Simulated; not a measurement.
# YB4Mo (Pbam) (144 atoms) in motion

Wanted: a short trajectory of YB4Mo (Pbam) (144 atoms) with its pair distributions.

Method: Kohn-Sham DFT, LDA, PAW (set soft_2), plane waves.

### Step 1. Starting point

The cell holds 144 atoms: 24 Y, 96 B and 24 Mo. Its edges and angles: a = 12.032 Å, b = 11.650 Å, c = 10.794 Å, α = 90.0°, β = 90.0°, γ = 90.0°. It derives from YB4Mo (Pbam), repeated 2×1×3. YB4Mo, space group Pbam, structure from the Crystallography Open Database, 2 x 1 x 3 conventional cells; positions as listed.

Limits known from the start: The Brillouin zone is sampled at Γ only, in a cell whose shortest periodic width is 11 Å.

### Step 2. Single point at the start

A single point comes first, to see the forces before anything moves.

Input file input.yaml:

```yaml
crystal:
  lattice:
    - [12.032, 0.0, 0.0]
    - [0.0, 11.65, 0.0]
    - [0.0, 0.0, 10.794]
  atoms:
    - { symbol: "Y", position: [0.0645, 0.15, 0.0] }
    - { symbol: "Y", position: [0.4355, 0.85, 0.0] }
    - { symbol: "Y", position: [0.1855, 0.65, 0.0] }
    - { symbol: "Y", position: [0.3145, 0.35, 0.0] }
    [... 134 atom lines left out ...]
    - { symbol: B, position: [0.5575, 0.55, 0.83333] }
    - { symbol: B, position: [0.9425, 0.45, 0.83333] }
    - { symbol: Mo, position: [0.5655, 0.416, 0.66667] }
    - { symbol: Mo, position: [0.9345, 0.584, 0.66667] }
    - { symbol: Mo, position: [0.6845, 0.916, 0.66667] }
    - { symbol: Mo, position: [0.8155, 0.084, 0.66667] }
kpoints:
  mp_grid: { grid: [1, 1, 1] }
hamiltonian:
  xc: lda
scf:
  occupations: { method: fermi_dirac, width: 0.025 }
output:
  forces: true
```

Run with:

```console
> dft run input.yaml --threads 4 --pin off --max-ram 8192MiB --backend cpu --events-out ev --progress --plain --runs-dir out
```

Elapsed: 20 s, on 4 threads of Arm Neoverse V1, shared host; peak memory 2.3 GiB; 76 s of CPU time.

The program notes that positions were snapped to a detected symmetry.

Numbers from this run:

```
free energy            : -220583.0173 eV
free energy per atom   : -1531.8265 eV/atom
SCF cycles             : 6
r.m.s. force component : 1.121 eV/Å
longest force          : 3.487 eV/Å
Fermi energy           : 14.46 eV
```

The r.m.s. force component of 1.1 eV/Å sets the starting point.

Length of the force by element:

```
element  coordination  atoms  mean length of the force (eV/Å)  spread  least   most
      B           all     96                             2.06    1.11  0.560   3.49
     Mo           all     24                            0.775       0  0.775  0.775
      Y           all     24                            0.354       0  0.354  0.354
```

### Step 3. Dynamics started at 300 K

Without a thermostat the total energy must stay constant, which tests forces and time step. The time step is 1.0 fs.

input.yaml, as its differences from that of step 2:

```diff
@@ -15 +15,8 @@
   forces: true
+md:
+  timestep: 1.0
+  n_steps: 134
+  ensemble: nve
+  temperature: 300
+  initial_velocities: maxwell_boltzmann
+  seed: 5501
```

Wall time 33 min (4 threads); peak memory 2.5 GiB.

The program notes that it switched symmetry off.

The trajectory, sampled:

```
time (fs)  T (K)  potential (meV/atom)  conserved (meV/atom)
      0.0    300                   0.0                  0.00
      9.0    744                 -57.2                 -0.27
     18.0    400                 -13.0                 -0.12
     27.0    533                 -30.1                 -0.24
     36.0    628                 -42.3                 -0.22
     45.0    221                  10.2                  0.00
     54.0    758                 -59.2                 -0.36
     63.0    352                  -6.7                  0.00
     71.0    594                 -38.0                 -0.26
     80.0    552                 -32.5                 -0.16
     89.0    473                 -22.3                 -0.10
     98.0    669                 -47.7                 -0.28
    107.0    396                 -12.3                 -0.06
    116.0    615                 -40.7                 -0.23
    125.0    389                 -11.5                 -0.11
    134.0    546                 -31.8                 -0.21
```

Mean square displacement from the first frame to the last: Y 0.0088 Å², B 0.011 Å², Mo 0.0026 Å².

The mean square displacement by time lag:

```
time lag (fs)   B (Å²)  Mo (Å²)   Y (Å²)
          1.0   1.6e-4   5.1e-6   5.2e-6
          3.0  0.00140   4.6e-5   4.6e-5
          6.0  0.00539   1.8e-4   1.8e-4
          9.0   0.0113   4.0e-4   4.1e-4
         12.0   0.0182   6.9e-4   7.2e-4
         14.0   0.0226   9.2e-4   9.7e-4
         17.0   0.0283  0.00131  0.00140
         20.0   0.0320  0.00176  0.00191
         23.0   0.0331  0.00225  0.00248
         25.0   0.0324  0.00260  0.00288
         28.0   0.0296  0.00314  0.00354
         31.0   0.0252  0.00370  0.00424
         34.0   0.0203  0.00427  0.00497
         36.0   0.0170  0.00464  0.00547
         39.0   0.0130  0.00520  0.00625
         42.0   0.0105  0.00574  0.00703
         45.0  0.00990  0.00626  0.00782
         47.0   0.0107  0.00659  0.00834
         50.0   0.0133  0.00705  0.00911
         53.0   0.0173  0.00746  0.00986
         56.0   0.0217  0.00781   0.0106
         58.0   0.0244  0.00801   0.0110
         61.0   0.0274  0.00825   0.0117
         64.0   0.0286  0.00842   0.0123
         67.0   0.0278  0.00854   0.0128
```

Over the second half of 134 fs the temperature averages 521 K with swings of 92 K r.m.s. The conserved energy stays within 0.38 meV/atom. From first frame to last B has the largest mean square displacement, 0.011 Å² at the end; the farthest move is 0.20 Å. The mean temperature of 521 K lies well off the 300 K of the input: without a thermostat, the energy that the start releases heats the cell. The run spans 0.13 ps, too short for its means to be equilibrium values.

### Step 4. Local order late in the run

The g(r) is a mean over the second half; what follows it is taken at the last frame.

Bonds before and after, by the cutoffs listed below:

```
pair  bonds before  bonds after  mean before (Å)  mean after (Å)  spread before (Å)  spread after (Å)
B-Mo           240          240            2.327           2.338              0.043             0.050
 B-Y           336          336            2.786           2.780              0.062             0.073
```

Density 6.01 g/cm³, 10.51 Å³ an atom.

Mean of 15 frames. Pair distribution functions g(r), in bins of 0.2 Å:

```
r (Å)  total   B-B  B-Mo   B-Y  Mo-Mo  Mo-Y   Y-Y
 1.50   0.05  0.11  0.00  0.00   0.00  0.00  0.00
 1.70   1.34  3.01  0.00  0.00   0.00  0.00  0.00
 1.90   1.08  2.42  0.00  0.00   0.00  0.00  0.00
 2.10   0.12  0.26  0.01  0.00   0.00  0.00  0.00
 2.30   1.87  0.00  8.38  0.00   0.17  0.00  0.00
 2.50   0.81  0.00  2.84  0.28   3.94  0.00  0.00
 2.70   1.89  0.31  0.00  7.88   0.00  0.00  0.00
 2.90   1.34  1.29  0.00  3.39   0.00  0.29  0.00
 3.10   0.93  0.85  0.00  0.00   0.00  9.75  0.00
 3.30   0.56  1.21  0.00  0.00   0.00  0.35  0.00
 3.50   0.47  0.76  0.06  0.00   2.21  0.00  2.18
 3.70   0.95  0.50  2.50  0.00   1.67  0.00  4.50
 3.90   1.00  1.18  1.82  0.00   0.00  0.00  2.41
 4.10   1.23  2.18  0.01  1.16   0.00  0.00  0.00
 4.30   0.99  0.32  0.46  3.08   2.14  0.00  0.00
 4.50   0.59  0.93  0.20  0.55   0.49  0.00  0.00
 4.70   1.36  2.09  0.06  0.03   0.02  7.53  0.00
 4.90   1.56  1.67  1.68  1.30   3.02  1.33  0.00
 5.10   0.82  0.27  2.24  0.69   0.09  0.12  1.24
 5.30   0.48  0.51  0.19  0.00   0.00  1.70  4.24
 5.50   1.02  1.06  2.08  0.39   0.00  0.00  0.02
 5.70   1.40  0.79  1.41  3.22   0.00  0.00  0.70
 5.90   1.21  1.85  0.05  1.41   1.11  0.00  0.87
 6.10   0.92  1.08  0.29  0.73   5.71  0.00  1.96
 6.30   0.68  0.36  1.67  0.21   0.03  1.82  0.00
 6.50   0.78  0.25  1.92  0.94   0.00  0.65  0.00
 6.70   1.06  0.82  0.61  2.02   0.00  1.52  0.79
 6.90   0.84  1.23  0.09  0.63   1.76  0.67  1.77
```

Bonds by pair of elements; cutoffs follow the first minimum of g(r), held within bounds set by covalent radii, and pairs that aren't listed don't count as bonded:

```
pair A-B  cutoff (Å)  bonds  mean length (Å)  spread (Å)  shortest (Å)  B about A  A about B
     B-B        2.05    143             1.80       0.098          1.61       2.98       2.98
    B-Mo        2.88    240             2.34        0.05          2.22        2.5         10
     B-Y        3.27    336             2.78       0.073          2.61        3.5         14
```

The cutoff for B-B falls short of the minimum of g(r), so counts run low and odd coordinations can be artefacts.

How many atoms have how many bonded neighbours:

```
element  mean  8   9  10  14
      B  8.98  2  94   0   0
     Mo    10  0   0  24   0
      Y    14  0   0   0  24
```

Bond length by coordination (bonds to H left out):

```
element  coordination  atoms  mean bond length (Å)
      B             8      2                  2.40
      B             9     94                  2.33
```

First main peaks of g(r), for some of the pairs, lie near 1.78 Å (B-B), 2.35 Å (B-Mo), 2.77 Å (B-Y), 2.50 Å (Mo-Mo), 3.10 Å (Mo-Y) and 3.76 Å (Y-Y).

### Step 5. Single point at the last frame

The last frame is solved again with fuller output, to read the electronic structure of a thermally displaced geometry.

Input file input.yaml:

```yaml
crystal:
  lattice:
    - [12.032, 0.0, 0.0]
    - [0.0, 11.65, 0.0]
    - [0.0, 0.0, 10.794]
  atoms:
    - { symbol: "Y", position: [0.06367, 0.15606, 0.00073] }
    - { symbol: "Y", position: [0.43768, 0.84671, 0.99541] }
    - { symbol: "Y", position: [0.18593, 0.65376, 0.00461] }
    - { symbol: "Y", position: [0.3053, 0.34868, 0.00687] }
    [... 134 atom lines left out ...]
    - { symbol: B, position: [0.55167, 0.55076, 0.8366] }
    - { symbol: B, position: [0.94795, 0.45641, 0.83131] }
    - { symbol: Mo, position: [0.56341, 0.41771, 0.6688] }
    - { symbol: Mo, position: [0.93475, 0.5882, 0.66401] }
    - { symbol: Mo, position: [0.68791, 0.916, 0.67032] }
    - { symbol: Mo, position: [0.81298, 0.08477, 0.66785] }
kpoints:
  mp_grid: { grid: [1, 1, 1] }
hamiltonian:
  xc: lda
scf:
  occupations: { method: fermi_dirac, width: 0.025 }
output:
  forces: true
  stress: true
  populations: true
  dos:
    method: { smearing: { sigma: 0.08 } }
    de: 0.1
    projected: { site_lists: { B: [B], Mo: [Mo], "Y": ["Y"] } }
  eigenvalues: true
  write_density: true
  write_potential: true
  volumetric_format: npy
```

Wall time 44 s (4 threads); peak memory 2.4 GiB; 2.8 min of CPU time.

Read from the output:

| Quantity | Value |
| --- | --- |
| free energy | -220587.5925 eV |
| free energy per atom | -1531.8583 eV/atom |
| SCF cycles | 7 |
| pressure | -3.351 GPa |
| r.m.s. force component | 0.9767 eV/Å |
| longest force | 3.238 eV/Å |
| Fermi energy | 14.51 eV |
| levels partly filled by over 2 per cent | 4 |
| spilling of the projection | 0.001935 |

Length of the force by element:

```
element  coordination  atoms  mean length of the force (eV/Å)  spread  least  most
      B           all     96                              1.8   0.653   0.49  3.24
     Mo           all     24                             1.17   0.618  0.240  2.38
      Y           all     24                            0.805   0.324  0.145  1.49
```

Löwdin charges by element (they lack the spilled electrons, 0.012 e an atom on average):

```
element  coordination  atoms  mean charge (e)  spread   least    most
      B           all     96           -0.325   0.015  -0.351  -0.291
     Mo           all     24            0.651  0.0078   0.634   0.662
      Y           all     24            0.719  0.0075   0.707   0.739
```

States in the cell by windows of 1 eV, zero at the Fermi level; the larger projections on atomic orbitals stand beside the total:

```
from (eV)  to (eV)  total   B p  Mo d   Y d   B s
      -18      -13    0.0   0.0   0.0   0.0   0.0
      -13      -12    8.0   1.7   0.6   0.1   3.3
      -12      -11   19.0   4.4   1.0   0.8   9.6
      -11      -10   17.0   5.4   1.2   1.1   7.1
      -10       -9   27.7   8.0   4.4   2.0  11.2
       -9       -8   28.3  10.2   4.4   2.2   9.9
       -8       -7   21.8   9.6   3.0   0.9   7.3
       -7       -6   16.4   9.1   1.9   1.3   3.5
       -6       -5   69.1  39.4  12.1   5.1   8.2
       -5       -4   48.0  26.8  13.3   3.1   1.9
       -4       -3   74.6  41.1  20.2   8.4   1.8
       -3       -2   77.1  43.2  21.2   8.7   1.6
       -2       -1   63.2  31.7  18.0  10.1   1.5
       -1        0   33.3   7.9  18.6   5.1   0.7
        0        1   32.8   8.0  18.4   4.9   0.6
        1        2   49.3  12.4  23.2  11.5   0.9
        2        3   42.4  12.2  15.3  12.6   1.0
        3        4   43.7  11.2  13.2  15.6   2.0
        4        5   91.2  17.9  14.6  47.5   6.4
```

The curve was stored every 0.10 eV, coarse against its broadening of 0.08 eV, so these counts are rough.

Between -26 and -18 eV lie 144 more states.

The stored curve holds about 647 of the 888 electrons; the rest, give or take the few that broadening carries across the Fermi level, lie in deeper levels below its range.

The levels nearest the highest filled one (over half full), pooled over k-points and spins:

```
level less the highest filled one (eV)  occupation
                                -0.503           2
                                -0.499           2
                                -0.412           2
                                -0.233           2
                               -0.0108        1.86
                                     0        1.79
                                 0.102        0.25
                                 0.127         0.1
                                 0.340           0
                                 0.360           0
                                 0.478           0
                                 0.543           0
```

Mean Löwdin charges: B -0.32, Mo +0.65, Y +0.72 e. Within 0.4 eV of the Fermi level the largest share is Mo d (58 % of the projected weight).

### Step 6. Outcome

```
mean temperature, second half                                : 521.3 K
temperature swing, second half                               : 92.32 K
slope of the conserved energy against time, by least squares : 0.0376 meV/atom/ps
free energy per atom                                         : -1531.8583 eV/atom
density                                                      : 6.008 g/cm³
pressure                                                     : -3.351 GPa
r.m.s. force component                                       : 0.9767 eV/Å
wall time of the 3 DFT runs                                  : 34 min
```

In words: Over the second half of 134 fs the temperature averages 521 K with swings of 92 K r.m.s. The conserved energy stays within 0.38 meV/atom. The mean temperature of 521 K lies well off the 300 K of the input: without a thermostat, the energy that the start releases heats the cell. The run spans 0.13 ps, too short for its means to be equilibrium values. Counting bands leaves a spacing of only 0.10 eV (at Γ alone), which the smearing bridges: 4 levels are partly filled by over 2 %, so a gap, if any, is small at this level.

Caveats: Forces of over 1 eV/Å at the start, largest on B, show that the listed positions lie far from a minimum at this level. The pressure of -3.4 GPa is that of one thermal frame at a volume set beforehand, without the kinetic term.

[Logs are printed without paths, hosts, clocks, repeated set-up lines and the standing remarks that a program may print on its own settings, such as how far it seeks lower states.]

[Hosts, paths, dates, database ids (printed as entryN), source tags and the programs' standing remarks are cut or masked in the printed files.]
